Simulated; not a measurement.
# Al_i (8-fold void) (+2) in a 80-atom cell of Al2O3 (R-3c), part 2 of 2

Aim: the structure, spin and electronic states of Al_i (8-fold void) in Al2O3 (R-3c) with charge +2. The model is a cell of 80 host atoms with 1 Al put in.

Plane-wave PAW DFT, PBEsol; relaxation and single points of a defect supercell at fixed charge in a uniform background.

So far: Set-up; Geometry, PBEsol.

### 3. Single point on the relaxed structure

Level of this step: plane-wave PAW DFT, PBEsol; single point of a charged defect supercell on the structure relaxed with PBEsol; PAW set soft_1.

The relaxed structure is kept and the sampling changed to a 2×2×2 shifted mesh. This run also reports how far each state near the gap is spread, and the spin density at the nuclei.

The sampling is now a 2×2×2 shifted mesh.

Contents of qp2_M1.point/input.yaml:

```yaml
crystal:
  checkpoint: "../qp2_M1.relax.run"
  host: checkpoint
total_charge: 2
basis:
  ecutwfc: 420
  xc_grid: 2
hamiltonian:
  xc: pbesol
  pseudopotentials: { kind: paw, paw: { folder: soft_1 }, xc_functional: pbe }
kpoints:
  mp_grid: { grid: [2, 2, 2], shift: [0.5, 0.5, 0.5] }
magnetization:
  spin_polarized: true
  initial_magnetization: 1
  spin_locking: { lock_magnetization: hard }
scf:
  occupations: { method: fermi_dirac, width: 0.01 }
  max_iter: 100
output:
  forces: true
  eigenvalues: true
  charged_corrections:
    epsilon: [3.29, 3.29, 3.26]
    static_epsilon: [9.66, 9.66, 11.75]
    defect_position: [0.494839, 0.495925, 0.009237]
  eigenstates: { localisation: true }
  populations: true
  efg: {}
checkpoint:
  read: "../qp2_M1.relax.run"
  write: "../qp2_M1.point.run"
  compress: false
  write_wavefunctions: false
  write_every: 100000
```

Command:

```sh
dft run input.yaml --threads 4 --pin off --max-ram 7536MiB --backend cpu --events-out ev --progress --plain --runs-dir out
```

Numbers of over 12 decimals in the logs are rounded to 6 here.

Log:

```text
[...]
crystal.checkpoint: the structure is that of <dir>, a `relax` run, at its step 6: its result, under pbesol at a charge of 2 e; 81 atoms read, 0 with a starting moment; crystal.structure_sha256 for this input is
[...]
Crystal: 81 atoms, lattice volume = 684.717 Å³
Basis set: ecut = 420 eV, 13355 PW (Γ), exchange–correlation on 144×144×144 points (8 copies of the dense FFT grid, shifted against one another)
Bands: 274, of which v1, the nominal top of the filled ones, is band 193 counted from 1 (192 counted from 0)
Symmetry: 1 space group operations
[...]
k-points: 4 of 8 (time reversal used)
[...]
Starting moments: Σ|m| = 1 μB on 81 of 81 sites; this step starts from the density that it was given
[...]
SCF iter   7: F=-44371.933928 eV  HF=-44371.933928 eV  |F-HF|=2.26e-9  |Δ(HF+E_count)|=   1.26e-8  Δρ=6.28e-7 (↑5.94e-7 ↓6.28e-7)  dr2=6.59e-9  dr2_m=3.20e-10  M=1.000 μB ∫|m|=1.010 μB  ethr=1.42e-11  ⟨swp⟩=3.0  Hψ=4680  notcnv=0
SCF 1 converged in 7 iterations: F = -44371.933928 eV  dr2 = 6.59e-9
[...]
SCF converged after 7 iterations
Stability checked in part: among states of this total moment the steps that led to this state did not find it unstable. No probe was made; neither looks for a lower state of another moment (fixed_total_moment; see scf.lower_state_search)
Magnetization: 1.0000 μB (193.0000 up, 192.0000 down)
Absolute magnetization: 1.0103 μB (∫|ρ↑−ρ↓|, with the PAW one-centre terms)
[...]
Per-site moments (μB) at R_I (Å): [(0.00481295, 0.746764), (0.00385963, 0.755900), (0.00258373, 0.759731), [... 78 left out ...]
Free energy (F): -44371.933928 eV
[...]
Internal energy: -44371.933928 eV  (E = F + TS)
E sigma→0 (E₀):  -44371.933928 eV
Fermi energy:    14.335960 (↑ 15.006518, ↓ 10.791850) eV
[...]
--- Forces (eV/Å), atoms counted from 1 ---
  atom   1  Al     0.00485028     0.05109546     0.00609472
  atom   2  Al    -0.00687335     0.03877171    -0.01745900
  [... 7 atoms left out ...]
  atom  10  O     -0.05887925    -0.05356529    -0.01607066
  [... 1 atom left out ...]
  atom  12  Al     0.00047544    -0.00138933    -0.00776319
  [... 15 atoms left out ...]
  atom  28  O     -0.07286755     0.02008606     0.01931920
  [... 7 atoms left out ...]
  atom  36  O     -0.01508696     0.08068115    -0.01912925
  [... 10 atoms left out ...]
  atom  47  O      0.01770063    -0.07513377     0.01909444
  [... 11 atoms left out ...]
  atom  59  O      0.07228540    -0.02667269    -0.01867488
  [... 3 atoms left out ...]
  atom  63  Al    -0.00110832    -0.00262973     0.00872426
  [... 11 atoms left out ...]
  atom  75  O      0.05589372     0.05298934     0.01851544
  [... 5 atoms left out ...]
  atom  81  Al    -0.00230342    -0.00147413    -0.00596539
  max |Σ_I F_I| component: 2.45e-7 eV/Å
--- PAW observables at the nuclei: V_zz in 10²¹ V/m², potentials from the cell's mean, atoms counted from 1 ---
  atom   1  Al V_zz =    -1.118698   η = 0.7076   by run symmetry: allowed
            electrostatic potential = -1231.745988 V   contact ρ = 10082.374750 e/Å³   contact ρ_s (e/Å³): all electrons +0.612412, valence +0.626458
  [... 16 lines on atoms farther from the defect left out ...]
  atom  10  O  V_zz =    -3.230285   η = 0.6670   by run symmetry: allowed
[...]
atom  12  Al V_zz =    +0.038349   η = 0.0199   by run symmetry: allowed
[...]
atom  28  O  V_zz =    -3.231769   η = 0.6683   by run symmetry: allowed
[...]
atom  36  O  V_zz =    -3.227007   η = 0.6688   by run symmetry: allowed
[...]
atom  47  O  V_zz =    -3.231653   η = 0.6676   by run symmetry: allowed
[...]
atom  59  O  V_zz =    -3.228031   η = 0.6668   by run symmetry: allowed
[...]
atom  63  Al V_zz =    +0.039507   η = 0.0751   by run symmetry: allowed
[...]
atom  75  O  V_zz =    -3.230506   η = 0.6679   by run symmetry: allowed
[...]
atom  81  Al V_zz =    -0.287663   η = 0.0103   by run symmetry: allowed
[...]
F Makov-Payne    = n/a  (the rows are of the electrons' constant alone; dft place-levels tells what screens the charge)
[...]
--- Band table (eV; the first three rows and the last of 8) ---
[...]
[... further k-points left out ...]
--- Löwdin populations: 81 sites ---
  site symbol       q [e]    m [muB]
     0     Al      1.7382     0.0206
     1     Al      1.7305     0.0171
  [... 7 atoms left out ...]
     9      O      6.7367     0.0155
  [... 1 atom left out ...]
    11     Al      1.7631     0.0227
  [... 15 atoms left out ...]
    27      O      6.7366     0.0156
  [... 7 atoms left out ...]
    35      O      6.7367     0.0155
  [... 10 atoms left out ...]
    46      O      6.7366     0.0156
  [... 11 atoms left out ...]
    58      O      6.7367     0.0155
  [... 3 atoms left out ...]
    62     Al      1.7632     0.0228
  [... 11 atoms left out ...]
    74      O      6.7366     0.0156
  [... 5 atoms left out ...]
    80     Al      1.7871     0.0148
  spilling = 0.007875 (of n_electrons = 385.000000)
```

Run time: 2.2 min. Hardware: 4 threads of Arm Neoverse V1, shared host; peak memory 3.8 GiB.

In the SCF lines HF is the Harris–Foulkes energy and dr2 the Hartree energy of the density residual, in eV; the loop may stop once dr2 is under the threshold and the program's other checks hold. Hψ counts applications of the Hamiltonian.

Under PBEsol at a 2×2×2 shifted mesh the largest force component on this structure is 0.08 eV/Å.

States next to the filling edge at the first k-point, on the run's own zero (eigenstates.tsv). The participation number counts the atoms that a state is spread over, of 81; bands count from 0.

| spin | band | energy (eV) | occupation | participation | largest share on | share |
| --- | --- | --- | --- | --- | --- | --- |
| down | 186 | 7.461 | 1.00 | 32.1 | O29 | 0.08 |
| down | 187 | 7.462 | 1.00 | 32.0 | O5 | 0.08 |
| down | 188 | 7.521 | 1.00 | 25.7 | O49 | 0.11 |
| down | 189 | 7.522 | 1.00 | 25.6 | O55 | 0.10 |
| down | 190 | 7.658 | 1.00 | 39.2 | O49 | 0.05 |
| down | 191 | 7.658 | 1.00 | 39.1 | O55 | 0.05 |
| down | 192 | 13.918 | 0.00 | 78.1 | O28 | 0.02 |
| down | 193 | 15.381 | 0.00 | 77.4 | O28 | 0.02 |
| down | 194 | 16.128 | 0.00 | 50.2 | Al63 | 0.04 |
| down | 195 | 16.540 | 0.00 | 63.9 | Al12 | 0.03 |
| down | 196 | 16.594 | 0.00 | 50.0 | O47 | 0.04 |
| up | 187 | 7.449 | 1.00 | 32.1 | O5 | 0.08 |
| up | 188 | 7.509 | 1.00 | 25.5 | O49 | 0.11 |
| up | 189 | 7.509 | 1.00 | 25.4 | O55 | 0.10 |
| up | 190 | 7.645 | 1.00 | 38.9 | O49 | 0.05 |
| up | 191 | 7.645 | 1.00 | 38.8 | O55 | 0.05 |
| up | 192 | 13.868 | 1.00 | 77.8 | O28 | 0.02 |
| up | 193 | 15.330 | 0.00 | 76.9 | O28 | 0.02 |
| up | 194 | 16.064 | 0.00 | 50.1 | Al63 | 0.05 |
| up | 195 | 16.495 | 0.00 | 64.0 | Al12 | 0.03 |
| up | 196 | 16.546 | 0.00 | 49.4 | O47 | 0.04 |
| up | 197 | 16.547 | 0.00 | 49.5 | O59 | 0.04 |

Löwdin populations of the atoms near the centre, and their excess over far atoms of the same element, which can also hold differences between inequivalent host sites (the log counts sites from 0):

| atom | distance from the centre (Å) | electrons | excess |
| --- | --- | --- | --- |
| Al81 | 0.08 | 1.787 | 0.053 |
| O47 | 1.81 | 6.737 | -0.032 |
| O10 | 1.82 | 6.737 | -0.032 |
| O28 | 1.87 | 6.737 | -0.032 |
| O59 | 1.88 | 6.737 | -0.032 |
| O75 | 1.93 | 6.737 | -0.032 |
| O36 | 1.93 | 6.737 | -0.032 |
| Al63 | 2.32 | 1.763 | 0.029 |

The atoms' spheres hold 0.47 of the 1 μB, none over 0.02 μB.

Isotropic hyperfine couplings from the contact spin densities (Fermi contact term with core polarisation, no dipolar part), the largest:

| atom | isotope | distance from the centre (Å) | contact spin density (e/Å³) | A (MHz) |
| --- | --- | --- | --- | --- |
| Al81 | 27Al | 0.08 | 0.788 | 136.2 |
| Al63 | 27Al | 2.32 | 0.744 | 128.5 |
| Al12 | 27Al | 2.33 | 0.740 | 127.8 |
| O47 | 17O | 1.81 | 1.19 | -107.0 |
| O75 | 17O | 1.93 | 1.19 | -107.0 |
| O28 | 17O | 1.87 | 1.19 | -106.9 |
| O36 | 17O | 1.93 | 1.19 | -106.7 |
| O59 | 17O | 1.88 | 1.19 | -106.7 |
| O10 | 17O | 1.82 | 1.19 | -106.6 |
| Al74 | 27Al | 2.93 | 0.614 | 106.1 |

From the caveats of place-levels on the PBEsol run of this state at a 2×2×2 shifted mesh, each cut to its opening words:

- charge +2 (1 μB): it parts from the run at its places by a charge that spreads by about 3.1 Å along one vector (1.4 Å or more is wide), by its potential at epsilon [3.29, 3.29, [...]
- charge +2 (1 μB): its displacements don't fall off away from the defect: farther atoms stand 0.03 Å off the host's places
- charge +2 (1 μB): its moments are held at its close (magnetization.spin_locking), by a field of 0.418 eV a Bohr magneton, and its energy and levels are of the state that this [...]

### 4. Results

| Property | Result |
| --- | --- |
| charge | +2 |
| total moment | 1.00 μB, locked in the input |
| energy gained in the first finished relaxation of this state as set up | 7.91 eV, from the start as set up |
| largest displacement from the places given at the start | 0.40 Å |
| neighbours of Al81 | O 1.87, O 1.87, O 1.87, O 1.87, O 1.87, O 1.87 Å |
| states at the filling edge | highest filled above lowest empty |

At charge +2 the cell relaxes by 7.91 eV from its start (a figure that depends in part on that start) in its first finished relaxation; after the last one (PBEsol) atoms stand up to 0.40 Å from the places given at the start. place-levels (PBEsol) holds charge +2 at 1 μB, and puts (+3/+2) at 5.86 eV (no change of the lowest state) and (+2/+1) at 6.05 eV (with band filling) (no change of the lowest state) above the valence top, with a gap of 6.04 eV. The energy fell by 7.905 eV from the randomly displaced start; against the sites as typed, Al63 ends farthest off, by 0.40 Å, once the mean shift is taken out. Against a neutral run at the same places, place-levels reads the difference in charge as wide (3.11 Å where it is widest against the cell, wide from 1.36 Å); the carrier so read can be that of either run. Under PBEsol at a 2×2×2 shifted mesh, the highest filled level lies above the lowest empty one, over k-points or spin channels, under a smearing of 0.01 eV. Under PBEsol the spin or a carrier reads as spread out; as far as it is, those hyperfine couplings shrink as the cell grows and aren't those of a centre alone. Limits: PBEsol makes the gap too small and tends to spread out bound carriers.

[Logs are printed without paths, hosts, clocks, repeated set-up lines and the standing remarks that a program may print on its own settings, such as how far it seeks lower states.]

[Hosts, paths, dates, database ids (printed as entryN), source tags and the programs' standing remarks are cut or masked in the printed files.]

[A defect's name tells the site on which it was built; relaxed atoms can leave that site.]

[For some hosts the program warned that the k-mesh of the response run may be too coarse for force constants and the static dielectric constant; such warnings are not shown here.]
